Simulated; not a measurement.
## Quasi-harmonic thermodynamics of C (Diamond, Fd-3m)

Aim: the lattice, expansion, heat capacity and bulk modulus of C (Diamond) as it warms.

Experimental results on record:
- volume expansion coefficient 3.5 1e-6/K and bulk modulus 442 GPa near room temperature (given in “High-Throughput Prediction of Finite-Temperature Properties using the Quasi-Harmonic Approximation”, 2016, arXiv:1603.06924)

Program: an electronic-structure code. Level of theory: DFT PBE, scalar-relativistic, plane waves, PAW, in the first sound run; inputs show where later runs differ. Results are calculated unless marked as measured.

## 1. The structure

The structure is cubic, space group Fd-3m (No. 227). Conventional cell: a = 3.567 Å, b = 3.567 Å, c = 3.567 Å, α = 90.00°, β = 90.00°, γ = 90.00°. Nearest to C lie 4 C at 1.54 Å.

## 2. Probe on a coarse mesh

Before spending time, one coarse run tells the gap and the pressure of the starting cell.

File input.yaml:

```yaml
crystal:
  lattice:
    - [0.0, 1.78337, 1.78337]
    - [1.78337, 0.0, 1.78337]
    - [1.78337, 1.78337, 0.0]
  atoms:
    - { symbol: C, position: [0.0, 0.0, 0.0] }
    - { symbol: C, position: [0.25, 0.25, 0.25] }
kpoints:
  mp_grid: { grid: [8, 8, 8] }
hamiltonian:
  xc: pbe
scf:
  occupations: { method: gaussian, width: 0.1 }
output:
  forces: true
  stress: true
  eigenvalues: true
```

Command:

```sh
> dft run input.yaml --threads 4 --pin off --max-ram 8192MiB --backend cpu --events-out ev --progress --plain --runs-dir out
```

Numbers of over 12 decimals in the logs are rounded to 6 here.

What it wrote:

```text
Engine: dft, aarch64-unknown-linux-gnu
Pseudopotentials: kind: paw
Pseudopotential: C, paw, valence charge 4, recommended cutoff 420 eV (normal), C.paw
Functional definition: PBE
  parameter kappa = 0.804
  parameter beta = 0.066725
  exchange = pbe_x(kappa = kappa, mu = beta*pi^2/3)
  correlation = pbe_c(beta = beta)
Crystal: 2 atoms, lattice volume = 11.344 Å³
Basis set: ecut = 420 eV, 229 PW (Γ), exchange–correlation on 36×36×36 points (8 copies of the dense FFT grid, shifted against one another)
Bands: 8, of which v1, the nominal top of the filled ones, is band 4 counted from 1 (3 counted from 0)
Symmetry: 48 space group operations
Space group: Fd-3m (ITA 227), of the structure as read, at distance tolerance 2.2e-5 Å
k-points: 29 of 512
Non-local potential: C, projectors of the file, l = 0: 2, l = 1: 2, l = 2: 1
PAW form: soft (Blöchl's): semilocal exchange-correlation on the pseudo side does not see the compensation charge
PAW one-centre angular grid: C, 110 points (default); XC on 64 Gauss nodes
Initial density: superposition of atomic densities (neutral atoms: chi_scale 0, normalization atom), corrected by the library's trained network
Initial wavefunctions: pseudopotential atomic-orbital guess
Functional: x = pbe(κ = 0.804, μ = 0.219515), c = pbe(β = 0.066725)
SCF iter   1: F=—  HF=-501.614467 eV  |F-HF|=—  |Δ(HF+E_count)|=         —  Δρ=1.76e-3  dr2=9.38e-5  ethr=1.77e-3  ⟨swp⟩=4.6  Hψ=1498  notcnv=0
preconditioner: auto → none  [insulator: Δε(μ)=4.149 eV  Ē_g=19.633 eV  σ=0.100 eV  W_gap=1.00  n_scr=0 (ndim 8)  ℏωp=31.2 eV  f_vac=0.000  D(μ)=0.00/eV (n_scr^D=0)  ε∞_Penn≈3.5]
SCF iter   2: F=—  HF=-501.614569 eV  |F-HF|=—  |Δ(HF+E_count)|=   1.02e-4  Δρ=9.10e-4  dr2=2.64e-5  ethr=1.17e-6  ⟨swp⟩=2.0  Hψ=566  notcnv=0
SCF iter   3: F=—  HF=-501.614620 eV  |F-HF|=—  |Δ(HF+E_count)|=   5.14e-5  Δρ=1.47e-4  dr2=1.61e-6  ethr=3.30e-7  ⟨swp⟩=2.1  Hψ=343  notcnv=0
SCF iter   4: F=—  HF=-501.614620 eV  |F-HF|=—  |Δ(HF+E_count)|=   5.30e-7  Δρ=6.67e-5  dr2=2.97e-7  ethr=2.01e-8  ⟨swp⟩=1.3  Hψ=251  notcnv=0
iter 5 did not close the SCF: its close was put off for the readings that it lacked (scf_convergence_deferred on its scf_iter line)
SCF iter   5: F=-501.614620 eV  HF=-501.614620 eV  |F-HF|=3.68e-10  |Δ(HF+E_count)|=   5.34e-8  Δρ=5.63e-6  dr2=1.60e-9  ethr=3.72e-9  ⟨swp⟩=2.4  Hψ=343  notcnv=0
SCF iter   6: F=-501.614620 eV  HF=-501.614620 eV  |F-HF|=5.40e-12  |Δ(HF+E_count)|=  2.08e-10  Δρ=6.41e-7  dr2=1.59e-11  ethr=2.00e-11  ⟨swp⟩=1.2  Hψ=743  notcnv=0
SCF 1 converged in 6 iterations: F = -501.614620 eV  dr2 = 1.59e-11
  greatest PAW one-centre occupation: 0.644 electrons in one spin orbital (limit 2), on the C atom at site 1 (counted from 0), in its partial waves of l = 0
SCF converged after 6 iterations
Free energy (F): -501.614620 eV
Harris-Foulkes:  -501.614620 eV  (|F-HF|=5.40e-12)
Internal energy: -501.614620 eV  (E = F + TS)
E sigma→0 (E₀):  -501.614620 eV
Fermi energy:    15.386009 eV
--- Per-component energies (eV) ---
  E_band       = 34.709811
  E_kinetic    = 184.543381
  E_local      = -122.406240  (includes V_loc(G=0)·N_el)
  E_nonlocal   = 53.314159
  E_hartree    = 26.771087
  E_xc         = -97.431308
  E_vxc        = -120.956983  (∫ρ·V_xc dr)
  E_paw        = -198.444354  (= ΣΔE_a)
  E_vpaw       = -13.326674  (= ΣTr[D̂ρ^β])
  E_aug_tail   = 0.000018  (compensation charges beyond the density's cutoff)
  E_ewald      = -347.961363
  E_smearing   = -0.000000  (= −TS)
  E_closure    = 0.000000  (closes the sum)
  Σ components = -501.614620   (vs F -501.614620, Δ=0.00e0)
--- Forces (eV/Å), atoms counted from 1 ---
  atom   1  C      0.00000000    -0.00000000    -0.00000000
  atom   2  C      0.00000000    -0.00000000     0.00000000
  max |Σ_I F_I| component: 1.85e-16 eV/Å
--- Stress (GPa, compression-positive) ---
        1.788559       0.000000       0.000000
       -0.000000       1.788559      -0.000000
        0.000000      -0.000000       1.788559
  P = ⅓ Tr σ = 1.7886 GPa (17.886 kbar)
--- Band table (eV; the first three rows and the last of 29) ---
  k-point 0: bands = ["-8.1623", "13.3168", "13.3168", "13.3168", "18.9107", "18.9107", "18.9107", "26.5949"]
  k-point 1: bands = ["-7.7304", "10.9000", "12.6635", "12.6635", "19.7686", "19.7686", "20.1938", "26.9667"]
  k-point 2: bands = ["-6.4476", "6.7233", "11.5668", "11.5668", "21.1105", "21.1105", "21.4552", "27.9172"]
  k-point 28: bands = ["1.3398", "1.3398", "4.9894", "4.9894", "23.9398", "23.9398", "25.6204", "25.6204"]
```

The job ended after 0.38 s (4 threads of Arm Neoverse N1, shared host; peak memory 0.23 GiB; 0.72 s of CPU time).

A gap read on the k-mesh alone can miss the band edges.

This step gave:

```
pressure          : 1.789 GPa
gap on the k-mesh : 4.140 eV
volume per atom   : 5.672 Å³
```

The start is under 1.8 GPa at this level and looks like an insulator or semiconductor on this mesh.

## 3. Finding the static equilibrium

Phonons are second derivatives about a minimum, so cell and atoms are relaxed first, inside the symmetry of the start.

input.yaml, the sections that differ from step 2:

```yaml
kpoints:
  mp_grid: { grid: [12, 12, 12] }
scf:
  occupations: { method: gaussian, width: 0.02 }
output:
  forces: true
  stress: true
  eigenvalues: true
  write_density: true
  write_potential: true
  elf: true
  volumetric_format: npy
relax:
  adjacent_minimum: "off"
  f_tol: 0.005
  max_steps: 80
  cell: { stress_tol: 0.05 }
# crystal, hamiltonian: as in step 2
```

What it wrote:

```text
[...]
Crystal: 2 atoms, lattice volume = 11.344 Å³
Basis set: ecut = 420 eV, 229 PW (Γ), exchange–correlation on 36×36×36 points (8 copies of the dense FFT grid, shifted against one another)
Bands: 8, of which v1, the nominal top of the filled ones, is band 4 counted from 1 (3 counted from 0)
Symmetry: 48 space group operations
[...]
k-points: 72 of 1728
[...]
SCF iter   1: F=—  HF=-501.615463 eV  |F-HF|=—  |Δ(HF+E_count)|=         —  Δρ=1.75e-3  dr2=8.93e-5  ethr=1.77e-3  ⟨swp⟩=5.4  Hψ=3860  notcnv=0
[...]
SCF iter   6: F=-501.615583 eV  HF=-501.615583 eV  |F-HF|=6.71e-12  |Δ(HF+E_count)|=  5.17e-10  Δρ=6.97e-7  dr2=1.88e-11  ethr=2.53e-11  ⟨swp⟩=4.0  Hψ=2508  notcnv=0
SCF 1 converged in 6 iterations: F = -501.615583 eV  dr2 = 1.88e-11
[...]
relax step   1: F+E_penalty+E_count = -501.61558342 eV  Δ(F+E_penalty+E_count) = +0.000e0 eV  max|allowed force component| = 3.759e-17 eV/Å  Δτ_max = 0.0000 Å  P = +1.782 GPa  Ω = 11.344 Å³  (6 SCF iters, accepted)
Crystal: 2 atoms, lattice volume = 11.371 Å³
[...]
iter 1 solved again at ethr=4.90e-7 eV; its pass at ethr=3.10e-3 eV (dr2=3.92e-5 eV) is discarded
[...]
SCF iter   6: F=-501.615618 eV  HF=-501.615618 eV  |F-HF|=1.71e-13  |Δ(HF+E_count)|=  1.69e-11  Δρ=5.36e-8  dr2=2.65e-13  ethr=1.00e-12  ⟨swp⟩=3.1  Hψ=2301  notcnv=0
SCF 2 converged in 6 iterations: F = -501.615618 eV  dr2 = 2.65e-13
[...]
relax step   2: F+E_penalty+E_count = -501.61561825 eV  Δ(F+E_penalty+E_count) = -3.483e-5 eV  max|allowed force component| = 1.665e-16 eV/Å  Δτ_max = 0.0000 Å  P = +0.687 GPa  Ω = 11.371 Å³  energy of the carried Pulay correction = -1.788e-4 eV  (6 SCF iters, dr2 threshold 2.00e-7 eV, accepted)
Crystal: 2 atoms, lattice volume = 11.389 Å³
[...]
SCF iter   6: F=-501.615544 eV  HF=-501.615544 eV  |F-HF|=3.41e-13  |Δ(HF+E_count)|=  7.50e-12  Δρ=3.32e-8  dr2=1.02e-13  ethr=1.00e-12  ⟨swp⟩=4.0  Hψ=2279  notcnv=0
SCF 3 converged in 6 iterations: F = -501.615544 eV  dr2 = 1.02e-13
relax step   3: F+E_penalty+E_count = -501.61554351 eV  Δ(F+E_penalty+E_count) = +7.474e-5 eV  max|allowed force component| = 1.110e-16 eV/Å  Δτ_max = 0.0000 Å  P = +0.003 GPa  Ω = 11.389 Å³  energy of the carried Pulay correction = -2.911e-4 eV  (6 SCF iters, dr2 threshold 2.00e-7 eV, accepted)
[...]
SCF iter   7: F=-501.615749 eV  HF=-501.615749 eV  |F-HF|=1.14e-13  |Δ(HF+E_count)|=    0.00e0  Δρ=2.16e-10  dr2=4.82e-18  ethr=1.00e-12  ⟨swp⟩=2.0  Hψ=1599  notcnv=0
SCF 4 converged in 7 iterations: F = -501.615749 eV  dr2 = 4.82e-18
relax step   4: F+E_penalty+E_count = -501.61574928 eV  Δ(F+E_penalty+E_count) = -2.058e-4 eV  max|allowed force component| = 1.110e-16 eV/Å  Δτ_max = 0.0000 Å  P = +0.044 GPa  Ω = 11.389 Å³  stress off target by 4.36e-2 GPa  SCF on the basis re-selected at this cell (its energy is not comparable with the rows above)  (7 SCF iters)
basis re-selected at this cell: Δ(F+E_penalty+E_count) = -2.058e-4 eV, ΔP = +0.040 GPa vs the last step (what re-selecting the basis moved, of the pressure what is left beyond the Pulay correction that the steps carried, after the strain that the cell walked since its last selection, with what the two solves' SCF thresholds leave and, on support functions, any second-order correction that the steps lacked; it is no m [...]
SCF converged after 7 iterations
Free energy (F): -501.615749 eV
[...]
Internal energy: -501.615749 eV  (E = F + TS)
E sigma→0 (E₀):  -501.615749 eV
Fermi energy:    15.320406 eV
[...]
--- Stress (GPa, compression-positive) ---
        0.043615      -0.000000      -0.000000
       -0.000000       0.043615      -0.000000
       -0.000000      -0.000000       0.043615
  P = ⅓ Tr σ = 0.0436 GPa (0.436 kbar)
--- Band table (eV; the first three rows and the last of 72) ---
[...]
--- Relaxed structure (3 steps of the walk, 3 accepted, 1 SCFs on fresh bases) ---
  F+E_penalty+E_count = -501.61574928 eV   max|allowed force component| = 1.110e-16 eV/Å   (the final SCF, on the basis selected at the relaxed cell)
  cell:  # Å, volume = 11.3889 Å³
    - [0, 1.785737, 1.785737]
    - [1.785737, 0, 1.785737]
    - [1.785737, 1.785737, 0]
  atoms:
    - { symbol: C, position: [0, 0, 0] }
    - { symbol: C, position: [0.250000, 0.250000, 0.250000] }
```

Run time: 1.9 s. Hardware: 4 threads; peak memory 0.26 GiB.

The steps of the relaxation:

```
step  energy less that of the first step (eV)  largest force component (eV/Å)  pressure (GPa)  volume (Å³)
   1                                   0.0000                          0.0000            1.78        11.34
   2                                   0.0000                          0.0000            0.69        11.37
   3                                   0.0000                          0.0000            0.00        11.39
  4*                                  -0.0002                          0.0000            0.04        11.39
```

Relaxation steps marked * repeat the geometry before them on a plane-wave basis chosen anew for their cell, so energy and pressure can jump there.

Forces are held to the 48 operations that the run works with; a distortion that breaks them can't arise in this run.

```
conventional cell, symmetrised  before  after  change
                         a (Å)   3.567  3.571  +0.1 %
                         b (Å)   3.567  3.571  +0.1 %
                         c (Å)   3.567  3.571  +0.1 %
              volume (Å³/atom)    5.67   5.69  +0.4 %
```

Final coordinates:

```cif
data_structure
_symmetry_space_group_name_H-M 'P 1'
_symmetry_Int_Tables_number 1
_cell_length_a 2.5254
_cell_length_b 2.5254
_cell_length_c 2.5254
_cell_angle_alpha 60.000
_cell_angle_beta 60.000
_cell_angle_gamma 60.000
_cell_volume 11.39
loop_
_atom_site_label
_atom_site_type_symbol
_atom_site_fract_x
_atom_site_fract_y
_atom_site_fract_z
_atom_site_occupancy
C1 C 0.00000 0.00000 0.00000 1
C2 C 0.25000 0.25000 0.25000 1
```

This step gave:

* pressure: 0.04361 GPa
* gap on the k-mesh: 4.151 eV
* volume per atom: 5.694 Å³

ELF in the ac plane of a cell with a along [110], b along [-110] and c along [001] of the cube at fractional y = 0.000, with atoms of C within 0.2 Å of it. It is the smooth field of the valence electrons, not physical close to the nuclei.

Ten even steps from '0' (0.03) to '9' (0.89), each cell a mean:
```
02565310256531
35523543552354
79725987972598
48978964897896
15645731564573
55301455530145
53000245300024
10000001000000
00132100013210
```
Columns run along a (5.1 Å), rows up along c (3.6 Å), edges of the conventional cell, whose origin can differ from the input's. Atoms in or near the plane, at fractional coordinates: C at (0.00, 0.50), C at (0.50, 0.50), C at (0.25, 0.75), C at (0.75, 0.75).

Valence density in the ac plane of a cell with a along [110], b along [-110] and c along [001] of the cube at fractional y = 0.000, with atoms of C within 0.2 Å of it. It is the smooth field of the valence electrons, not physical close to the nuclei.

Ten even steps from '_' (0.1 e/Å³) to '@' (1.8 e/Å³), each cell a mean:
```
__..--++==..____..--++==..__
..::**@@%%==....::**@@%%==..
==**@@@@@@##++==**@@@@@@##++
@@@@##**##%%@@@@@@##**##%%@@
@@##--::::++@@@@##--::::++@@
##==..____::**##==..____::**
::..________::::..________::
____________________________
______....__________....____
```
Columns run along a (5.1 Å), rows up along c (3.6 Å), edges of the conventional cell, whose origin can differ from the input's. Atoms in or near the plane, at fractional coordinates: C at (0.00, 0.50), C at (0.50, 0.50), C at (0.25, 0.75), C at (0.75, 0.75).

Electrostatic potential energy in the ac plane of a cell with a along [110], b along [-110] and c along [001] of the cube at fractional y = 0.000, with atoms of C within 0.2 Å of it. With pseudopotentials it is smooth inside the atoms' cores, unlike the true potential.

Ten even steps from '_' (-61 eV) to '@' (14 eV), each cell a mean:
```
@@@@%%**##@@@@@@@@%%**##@@@@
@@%%==__::##@@@@%%==__::##@@
##%%==__::##%%##%%==__::##%%
::++##**####--::++##**####--
__==%%@@@@##..__==%%@@@@##..
==##@@@@@@%%++==##@@@@@@%%++
@@@@@@@@@@@@@@@@@@@@@@@@@@@@
@@@@@@@@@@@@@@@@@@@@@@@@@@@@
@@@@@@@@@@@@@@@@@@@@@@@@@@@@
```
Columns run along a (5.1 Å; values clipped at the 3rd and 97th percentile), rows up along c (3.6 Å), edges of the conventional cell, whose origin can differ from the input's. Atoms in or near the plane, at fractional coordinates: C at (0.00, 0.50), C at (0.50, 0.50), C at (0.25, 0.75), C at (0.75, 0.75).

## 4. Tight relaxation

The relaxation is repeated with tighter thresholds on force and stress, since phonons are sensitive to what is left; a change of mesh or smearing in the input moves the cell too.

File input.yaml:

```yaml
crystal:
  lattice:
    - [0.0, 1.7857368666, 1.7857368666]
    - [1.7857368666, 0.0, 1.7857368666]
    - [1.7857368666, 1.7857368666, 0.0]
  atoms:
    - { symbol: C, position: [0.0, 0.0, 0.0] }
    - { symbol: C, position: [0.25, 0.25, 0.25] }
kpoints:
  mp_grid: { grid: [12, 12, 12] }
hamiltonian:
  xc: pbe
scf:
  occupations: { method: fixed }
output:
  forces: true
  stress: true
  eigenvalues: true
relax:
  adjacent_minimum: "off"
  f_tol: 0.001
  max_steps: 60
  cell: { stress_tol: 0.01 }
```

What it wrote:

```text
[...]
Crystal: 2 atoms, lattice volume = 11.389 Å³
Basis set: ecut = 420 eV, 229 PW (Γ), exchange–correlation on 36×36×36 points (8 copies of the dense FFT grid, shifted against one another)
Bands: 8, of which v1, the nominal top of the filled ones, is band 4 counted from 1 (3 counted from 0)
Symmetry: 48 space group operations
[...]
k-points: 72 of 1728
[...]
-0.000000      -0.000000       0.000047
  P = ⅓ Tr σ = 0.0000 GPa (0.000 kbar)
--- Band table (eV; the first three rows and the last of 72) ---
[...]
--- Relaxed structure (3 steps of the walk, 3 accepted, 1 SCFs on fresh bases) ---
[...]
cell:  # Å, volume = 11.3901 Å³
    - [0, 1.785796, 1.785796]
    - [1.785796, 0, 1.785796]
    - [1.785796, 1.785796, 0]
  atoms:
    - { symbol: C, position: [0, 0, 0] }
    - { symbol: C, position: [0.25, 0.25, 0.25] }
[key lines of the parts left out:]
SCF converged after 3 iterations
Free energy (F): -501.615742 eV
Fermi energy:    13.243173 eV
```

It took 1.6 s on 4 threads; peak memory 0.25 GiB.

Little changed from the start: no atom moved by 0.005 Å and no cell edge by 0.1 %.

Numbers from this step:

```yaml
pressure: 4.70e-5 GPa
volume_per_atom: 5.695 Å³
```

The residual pressure is 4.7e-5 GPa, small enough for phonons.

(Part 1 of 3 ends here.)

[Logs are printed without paths, hosts, clocks, repeated set-up lines and the standing remarks that a program may print on its own settings, such as how far it seeks lower states.]

[Hosts, paths, dates, database ids (printed as entryN), source tags and the programs' standing remarks are cut or masked in the printed files.]

[A step with changed settings may run another functional than the one named; its input shows which.]
